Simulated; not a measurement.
**CrCl3: which magnetic order is lowest**

A self-consistent run ends on one state, which hangs on the start. Several orders of CrCl3 are therefore started and their energies compared.

Method: LDA with U = 3.5 eV on Cr d; plane-wave spin-polarised DFT, collinear, default PAW files, self-consistent single point.

Report form: the programs' logs are mostly left out.

## 1. Starting point

Symmetry: R-3, No. 148, trigonal system. The conventional cell has a = 5.996 Å, b = 5.996 Å, c = 17.885 Å, α = 90.00°, β = 90.00°, γ = 120.00°. Cr has 6 Cl at 2.35 Å nearest. Nearest to Cl lie 2 Cr at 2.35 Å. Farther neighbours and most contacts between anions are not listed.

Structure file:

```cif
data_structure
_symmetry_space_group_name_H-M 'P 1'
_symmetry_Int_Tables_number 1
_cell_length_a 6.8940
_cell_length_b 6.8940
_cell_length_c 6.8940
_cell_angle_alpha 51.555
_cell_angle_beta 51.555
_cell_angle_gamma 51.555
_cell_volume 185.63
loop_
_atom_site_label
_atom_site_type_symbol
_atom_site_fract_x
_atom_site_fract_y
_atom_site_fract_z
_atom_site_occupancy
Cr1 Cr 0.33347 0.33347 0.33347 1
Cr2 Cr 0.66653 0.66653 0.66653 1
Cl3 Cl 0.71899 0.07438 0.43065 1
Cl4 Cl 0.92562 0.56935 0.28101 1
Cl5 Cl 0.07438 0.43065 0.71899 1
Cl6 Cl 0.56935 0.28101 0.92562 1
Cl7 Cl 0.28101 0.92562 0.56935 1
Cl8 Cl 0.43065 0.71899 0.07438 1
```

## 2. Start 1: ferro ++

The first start has every moment pointing the same way.

File input.yaml:

```yaml
crystal:
  lattice:
    - [2.9980550308, 1.7309278791, 5.9617363935]
    - [-2.9980550308, 1.7309278791, 5.9617363935]
    - [0.0, -3.4618557582, 5.9617363935]
  atoms:
    - { symbol: Cr, position: [0.33346941, 0.33346941, 0.33346941], spin: 3.0 }
    - { symbol: Cr, position: [0.66653059, 0.66653059, 0.66653059], spin: 3.0 }
    - { symbol: Cl, position: [0.7189922, 0.07437532, 0.43065408] }
    - { symbol: Cl, position: [0.92562468, 0.56934592, 0.2810078] }
    - { symbol: Cl, position: [0.07437532, 0.43065408, 0.7189922] }
    - { symbol: Cl, position: [0.56934592, 0.2810078, 0.92562468] }
    - { symbol: Cl, position: [0.2810078, 0.92562468, 0.56934592] }
    - { symbol: Cl, position: [0.43065408, 0.7189922, 0.07437532] }
magnetization:
  spin_polarized: true
kpoints:
  mp_grid: { grid: [6, 6, 6] }
hamiltonian:
  xc: lda
  hubbard:
    sites: [{ species: Cr, l: d, u_eff: 3.5 }]
    projectors: ortho-atomic
scf:
  occupations: { method: fermi_dirac, width: 0.02 }
checkpoint:
  write: ground.run
  compress: false
  write_wavefunctions: false
  write_every: 100000
```

Command:

```
$ dft run input.yaml --threads 4 --pin off --max-ram 8192MiB --backend cpu --events-out ev --progress --plain --runs-dir out
```

The job ended after 19 s (4 threads of Arm Neoverse V2, shared host; peak memory 0.95 GiB; 70 s of CPU time).

Site moment by atom:

```
atom  site moment (μB)
 Cr1              2.82
 Cr2              2.82
 Cl3             -0.06
 Cl4             -0.06
 Cl5             -0.06
 Cl6             -0.06
 Cl7             -0.06
 Cl8             -0.06
```

The run ends ferromagnetic, with moments up to 2.82 μB.

## 3. Order 2, typed as antiferro +−

Now an order with opposed moments, at the same cutoff and smearing.

To compare like with like, the orbital state of the lowest run so far is carried over.

File input.yaml:

```yaml
crystal:
  lattice:
    - [2.9980550308, 1.7309278791, 5.9617363935]
    - [-2.9980550308, 1.7309278791, 5.9617363935]
    - [0.0, -3.4618557582, 5.9617363935]
  atoms:
    - { symbol: Cr, position: [0.33346941, 0.33346941, 0.33346941], spin: 3.0 }
    - { symbol: Cr, position: [0.66653059, 0.66653059, 0.66653059], spin: -3.0 }
    - { symbol: Cl, position: [0.7189922, 0.07437532, 0.43065408] }
    - { symbol: Cl, position: [0.92562468, 0.56934592, 0.2810078] }
    - { symbol: Cl, position: [0.07437532, 0.43065408, 0.7189922] }
    - { symbol: Cl, position: [0.56934592, 0.2810078, 0.92562468] }
    - { symbol: Cl, position: [0.2810078, 0.92562468, 0.56934592] }
    - { symbol: Cl, position: [0.43065408, 0.7189922, 0.07437532] }
magnetization:
  spin_polarized: true
kpoints:
  mp_grid: { grid: [6, 6, 6] }
hamiltonian:
  xc: lda
  hubbard:
    occupation_matrices:
      a0_more:
        matrix:
          - [0.9874, 0.0, 0.0, 0.0, 0.0]
          - [0.0, 0.6177, 0.0, 0.2606, -0.0004]
          - [0.0, 0.0, 0.6177, -0.0004, -0.2606]
          - [0.0, 0.2606, -0.0004, 0.8054, 0.0]
          - [0.0, -0.0004, -0.2606, 0.0, 0.8054]
      a0_less:
        matrix:
          - [0.0707, 0.0, 0.0, 0.0, 0.0]
          - [0.0, 0.1838, 0.0, -0.0764, 0.0001]
          - [0.0, 0.0, 0.1838, 0.0001, 0.0764]
          - [0.0, -0.0764, 0.0001, 0.1319, 0.0]
          - [0.0, 0.0001, 0.0764, 0.0, 0.1319]
      a1_more:
        matrix:
          - [0.9874, 0.0, 0.0, 0.0, 0.0]
          - [0.0, 0.6177, 0.0, 0.2606, -0.0004]
          - [0.0, 0.0, 0.6177, -0.0004, -0.2606]
          - [0.0, 0.2606, -0.0004, 0.8054, 0.0]
          - [0.0, -0.0004, -0.2606, 0.0, 0.8054]
      a1_less:
        matrix:
          - [0.0707, 0.0, 0.0, 0.0, 0.0]
          - [0.0, 0.1838, 0.0, -0.0764, 0.0001]
          - [0.0, 0.0, 0.1838, 0.0001, 0.0764]
          - [0.0, -0.0764, 0.0001, 0.1319, 0.0]
          - [0.0, 0.0001, 0.0764, 0.0, 0.1319]
    sites:
      - { site: 0, l: d, u_eff: 3.5, starting_ns: [{ spin: up, occupation_matrix: a0_more }, { spin: down, occupation_matrix: a0_less }] }
      - { site: 1, l: d, u_eff: 3.5, starting_ns: [{ spin: up, occupation_matrix: a1_less }, { spin: down, occupation_matrix: a1_more }] }
    projectors: ortho-atomic
scf:
  occupations: { method: fermi_dirac, width: 0.02 }
  lower_state_search: "off"
checkpoint:
  write: ground.run
  compress: false
  write_wavefunctions: false
  write_every: 100000
```

The job ended after 19 s (4 threads; peak memory 0.87 GiB; 76 s of CPU time).

Site moment by atom:

```
atom  site moment (μB)
 Cr1              2.78
 Cr2             -2.78
 Cl3              0.00
 Cl4              0.00
 Cl5              0.00
 Cl6              0.00
 Cl7              0.00
 Cl8              0.00
```

The run ends antiferromagnetic, with moments up to 2.78 μB, 6.02 meV an atom above the first run in free energy.

## 4. Start 3: antiferro q=(1/2,1/2,1/2) +−+−

Wavevectors q are in fractions of the reciprocal vectors of the first cell as typed.

To compare like with like, the orbital state of the lowest run so far is carried over.

This order needs a doubled cell of 16 atoms.

File input.yaml:

```yaml
crystal:
  lattice:
    - [5.9961100616, 3.4618557582, 11.923472787]
    - [0.0, 3.4618557582, 11.923472787]
    - [2.9980550308, -1.7309278791, 11.923472787]
  atoms:
    - { symbol: Cr, position: [0.833265295, 0.33346941, 0.33346941], spin: 3.0 }
    - { symbol: Cr, position: [0.333265295, 0.33346941, 0.33346941], spin: -3.0 }
    - { symbol: Cr, position: [0.666734705, 0.66653059, 0.66653059], spin: 3.0 }
    - { symbol: Cr, position: [0.166734705, 0.66653059, 0.66653059], spin: -3.0 }
    - { symbol: Cl, position: [0.1069814, 0.07437532, 0.43065408] }
    - { symbol: Cl, position: [0.6069814, 0.07437532, 0.43065408] }
    - { symbol: Cl, position: [0.03763548, 0.56934592, 0.2810078] }
    - { symbol: Cl, position: [0.53763548, 0.56934592, 0.2810078] }
    - { symbol: Cl, position: [0.46236452, 0.43065408, 0.7189922] }
    - { symbol: Cl, position: [0.96236452, 0.43065408, 0.7189922] }
    - { symbol: Cl, position: [0.68135672, 0.2810078, 0.92562468] }
    - { symbol: Cl, position: [0.18135672, 0.2810078, 0.92562468] }
    - { symbol: Cl, position: [0.3930186, 0.92562468, 0.56934592] }
    - { symbol: Cl, position: [0.8930186, 0.92562468, 0.56934592] }
    - { symbol: Cl, position: [0.81864328, 0.7189922, 0.07437532] }
    - { symbol: Cl, position: [0.31864328, 0.7189922, 0.07437532] }
magnetization:
  spin_polarized: true
kpoints:
  mp_grid: { grid: [3, 6, 6] }
hamiltonian:
  xc: lda
  hubbard:
    occupation_matrices:
      a0_more:
        matrix:
          - [0.9874, 0.0, 0.0, 0.0, 0.0]
          - [0.0, 0.6177, 0.0, 0.2606, -0.0004]
          - [0.0, 0.0, 0.6177, -0.0004, -0.2606]
          - [0.0, 0.2606, -0.0004, 0.8054, 0.0]
          - [0.0, -0.0004, -0.2606, 0.0, 0.8054]
      a0_less:
        matrix:
          - [0.0707, 0.0, 0.0, 0.0, 0.0]
          - [0.0, 0.1838, 0.0, -0.0764, 0.0001]
          - [0.0, 0.0, 0.1838, 0.0001, 0.0764]
          - [0.0, -0.0764, 0.0001, 0.1319, 0.0]
          - [0.0, 0.0001, 0.0764, 0.0, 0.1319]
      a1_more:
        matrix:
          - [0.9874, 0.0, 0.0, 0.0, 0.0]
          - [0.0, 0.6177, 0.0, 0.2606, -0.0004]
          - [0.0, 0.0, 0.6177, -0.0004, -0.2606]
          - [0.0, 0.2606, -0.0004, 0.8054, 0.0]
          - [0.0, -0.0004, -0.2606, 0.0, 0.8054]
      a1_less:
        matrix:
          - [0.0707, 0.0, 0.0, 0.0, 0.0]
          - [0.0, 0.1838, 0.0, -0.0764, 0.0001]
          - [0.0, 0.0, 0.1838, 0.0001, 0.0764]
          - [0.0, -0.0764, 0.0001, 0.1319, 0.0]
          - [0.0, 0.0001, 0.0764, 0.0, 0.1319]
    sites:
      - { site: 0, l: d, u_eff: 3.5, starting_ns: [{ spin: up, occupation_matrix: a0_more }, { spin: down, occupation_matrix: a0_less }] }
      - { site: 1, l: d, u_eff: 3.5, starting_ns: [{ spin: up, occupation_matrix: a0_less }, { spin: down, occupation_matrix: a0_more }] }
      - { site: 2, l: d, u_eff: 3.5, starting_ns: [{ spin: up, occupation_matrix: a1_more }, { spin: down, occupation_matrix: a1_less }] }
      - { site: 3, l: d, u_eff: 3.5, starting_ns: [{ spin: up, occupation_matrix: a1_less }, { spin: down, occupation_matrix: a1_more }] }
    projectors: ortho-atomic
scf:
  occupations: { method: fermi_dirac, width: 0.02 }
  lower_state_search: "off"
checkpoint:
  write: ground.run
  compress: false
  write_wavefunctions: false
  write_every: 100000
```

Wall time 16 s (4 threads); peak memory 2 GiB.

Site moment by atom:

```
atom  site moment (μB)
 Cr1              2.78
 Cr2             -2.78
 Cr3              2.78
 Cr4             -2.78
 Cl5              0.00
 Cl6              0.00
 Cl7              0.00
 Cl8              0.00
 Cl9              0.00
Cl10              0.00
Cl11              0.00
Cl12              0.00
Cl13              0.00
Cl14              0.00
Cl15              0.00
Cl16              0.00
```

The run ends antiferromagnetic, with moments up to 2.78 μB, 6.08 meV an atom above the first run in free energy.

## 5. Start 4: antiferro q=(0,0,1/2) +−−+

The density is converged from the given moments; the state reached depends on that start.

The shells start from the occupation matrices of the lowest run so far, in the hope that the orders share one orbital state.

This order needs a doubled cell of 16 atoms.

This run holds the same structure in another cell (a 13.788 → 6.894 Å, b 12.416 → 6.894 Å, c 12.416 → 13.788 Å, α 27.9 → 51.6°, β 25.8 → 51.6°, γ 25.8 → 51.6°).

File input.yaml:

```yaml
crystal:
  lattice:
    - [2.9980550308, 1.7309278791, 5.9617363935]
    - [-2.9980550308, 1.7309278791, 5.9617363935]
    - [0.0, -6.9237115164, 11.923472787]
  atoms:
    - { symbol: Cr, position: [0.33346941, 0.33346941, 0.166734705], spin: 3.0 }
    - { symbol: Cr, position: [0.33346941, 0.33346941, 0.666734705], spin: -3.0 }
    - { symbol: Cr, position: [0.66653059, 0.66653059, 0.333265295], spin: -3.0 }
    - { symbol: Cr, position: [0.66653059, 0.66653059, 0.833265295], spin: 3.0 }
    - { symbol: Cl, position: [0.7189922, 0.07437532, 0.21532704] }
    - { symbol: Cl, position: [0.7189922, 0.07437532, 0.71532704] }
    - { symbol: Cl, position: [0.92562468, 0.56934592, 0.1405039] }
    - { symbol: Cl, position: [0.92562468, 0.56934592, 0.6405039] }
    - { symbol: Cl, position: [0.07437532, 0.43065408, 0.3594961] }
    - { symbol: Cl, position: [0.07437532, 0.43065408, 0.8594961] }
    - { symbol: Cl, position: [0.56934592, 0.2810078, 0.46281234] }
    - { symbol: Cl, position: [0.56934592, 0.2810078, 0.96281234] }
    - { symbol: Cl, position: [0.2810078, 0.92562468, 0.28467296] }
    - { symbol: Cl, position: [0.2810078, 0.92562468, 0.78467296] }
    - { symbol: Cl, position: [0.43065408, 0.7189922, 0.03718766] }
    - { symbol: Cl, position: [0.43065408, 0.7189922, 0.53718766] }
magnetization:
  spin_polarized: true
kpoints:
  mp_grid: { grid: [6, 6, 3] }
hamiltonian:
  xc: lda
  hubbard:
    occupation_matrices:
      a0_more:
        matrix:
          - [0.9874, 0.0, 0.0, 0.0, 0.0]
          - [0.0, 0.6177, 0.0, 0.2606, -0.0004]
          - [0.0, 0.0, 0.6177, -0.0004, -0.2606]
          - [0.0, 0.2606, -0.0004, 0.8054, 0.0]
          - [0.0, -0.0004, -0.2606, 0.0, 0.8054]
      a0_less:
        matrix:
          - [0.0707, 0.0, 0.0, 0.0, 0.0]
          - [0.0, 0.1838, 0.0, -0.0764, 0.0001]
          - [0.0, 0.0, 0.1838, 0.0001, 0.0764]
          - [0.0, -0.0764, 0.0001, 0.1319, 0.0]
          - [0.0, 0.0001, 0.0764, 0.0, 0.1319]
      a1_more:
        matrix:
          - [0.9874, 0.0, 0.0, 0.0, 0.0]
          - [0.0, 0.6177, 0.0, 0.2606, -0.0004]
          - [0.0, 0.0, 0.6177, -0.0004, -0.2606]
          - [0.0, 0.2606, -0.0004, 0.8054, 0.0]
          - [0.0, -0.0004, -0.2606, 0.0, 0.8054]
      a1_less:
        matrix:
          - [0.0707, 0.0, 0.0, 0.0, 0.0]
          - [0.0, 0.1838, 0.0, -0.0764, 0.0001]
          - [0.0, 0.0, 0.1838, 0.0001, 0.0764]
          - [0.0, -0.0764, 0.0001, 0.1319, 0.0]
          - [0.0, 0.0001, 0.0764, 0.0, 0.1319]
    sites:
      - { site: 0, l: d, u_eff: 3.5, starting_ns: [{ spin: up, occupation_matrix: a0_more }, { spin: down, occupation_matrix: a0_less }] }
      - { site: 1, l: d, u_eff: 3.5, starting_ns: [{ spin: up, occupation_matrix: a0_less }, { spin: down, occupation_matrix: a0_more }] }
      - { site: 2, l: d, u_eff: 3.5, starting_ns: [{ spin: up, occupation_matrix: a1_less }, { spin: down, occupation_matrix: a1_more }] }
      - { site: 3, l: d, u_eff: 3.5, starting_ns: [{ spin: up, occupation_matrix: a1_more }, { spin: down, occupation_matrix: a1_less }] }
    projectors: ortho-atomic
scf:
  occupations: { method: fermi_dirac, width: 0.02 }
  lower_state_search: "off"
checkpoint:
  write: ground.run
  compress: false
  write_wavefunctions: false
  write_every: 100000
```

Wall time 36 s (4 threads); peak memory 3 GiB.

The run ends antiferromagnetic, with moments up to 2.79 μB, 4.66 meV an atom above the first run in free energy.

## 6. Energies of the orders

Lowest of the starts tried; no proof of the ground state. Ranking, by row:

```
                   typed order        final state  order kept  energy over the lowest (meV an atom)  energy (meV a magnetic atom)  largest moment (μB)  net moment (μB a cell)  atoms
                      ferro ++      ferromagnetic         yes                                     0                             0                2.816                       6      8
    antiferro q=(0,0,1/2) +--+  antiferromagnetic         yes                                 4.658                         18.63                2.791                       0     16
                  antiferro +-  antiferromagnetic         yes                                 6.022                         24.09                2.783                       0      8
antiferro q=(1/2,1/2,1/2) +-+-  antiferromagnetic         yes                                 6.077                         24.31                2.782                       0     16
```

## 7. Check by the couplings

Couplings from a run on the lowest state (constrained moments), the nearest shells, then any above a tenth of the largest J:

```
 pair  distance (Å)  mean J (meV)  range within the shell (meV)
Cr–Cr          3.46          4.24                             0
Cr–Cr          5.96        0.0213                             0
Cr–Cr          6.00         0.236                             0
Cr–Cr          6.89        0.0478                        0.0081
Cr–Cr          6.92       -0.0625                             0
Cr–Cr          8.45      -0.00285                        0.0059
Cr–Cr          9.14        4.3e-4                             0
Cr–Cr          9.16      -0.00251                             0
```

With E = −Σ J e·e over ordered pairs, summed pair by pair out to 11.93 Å, the orders cost (meV a magnetic atom):

```
                   typed order  self-consistent  from the couplings
                      ferro ++              0.0                 0.0
    antiferro q=(0,0,1/2) +--+             18.6                19.1
                  antiferro +-             24.1                25.4
antiferro q=(1/2,1/2,1/2) +-+-             24.3                25.6
```

## 8. Outcome

| Item | Value |
| --- | --- |
| lowest state found | ferromagnetic (typed ferro ++) |
| largest site moment in that state | 2.82 μB |
| net moment a cell in that state | 6 μB |
| next state | antiferromagnetic, 18.6 meV a magnetic atom higher |

What this shows: Of the runs that finished, the ferromagnetic state from the start «ferro ++» lies lowest, with moments up to 2.82 μB, 19 meV a magnetic atom below the next, an antiferromagnetic state. The moments on Cr change by no more than 2 % between the orders, so they keep their size. The couplings rank the orders as the self-consistent runs do; the largest miss is 1.27 meV, on an order at 24.1 meV.

What this leaves open: Only 4 distinct end states were reached, which is no proof of the ground state: further patterns and wavevectors are not in the ranking. The cell is a computed entry of a database, at its computed volume; whether it is the phase that this substance takes at low temperature was not checked, so the results belong to this structure alone.

[Logs and program files are shortened in this print: banners, set-up blocks, solver, clock and traceback lines can be left out without a mark of their own.]

[Logs are printed without paths, hosts, clocks, repeated set-up lines and the standing remarks that a program may print on its own settings, such as how far it seeks lower states.]

[Hosts, paths, dates, database ids (printed as entryN), source tags and the programs' standing remarks are cut or masked in the printed files.]

[Where a cell is said to come from a database of computed structures, the database is the Materials Project.]
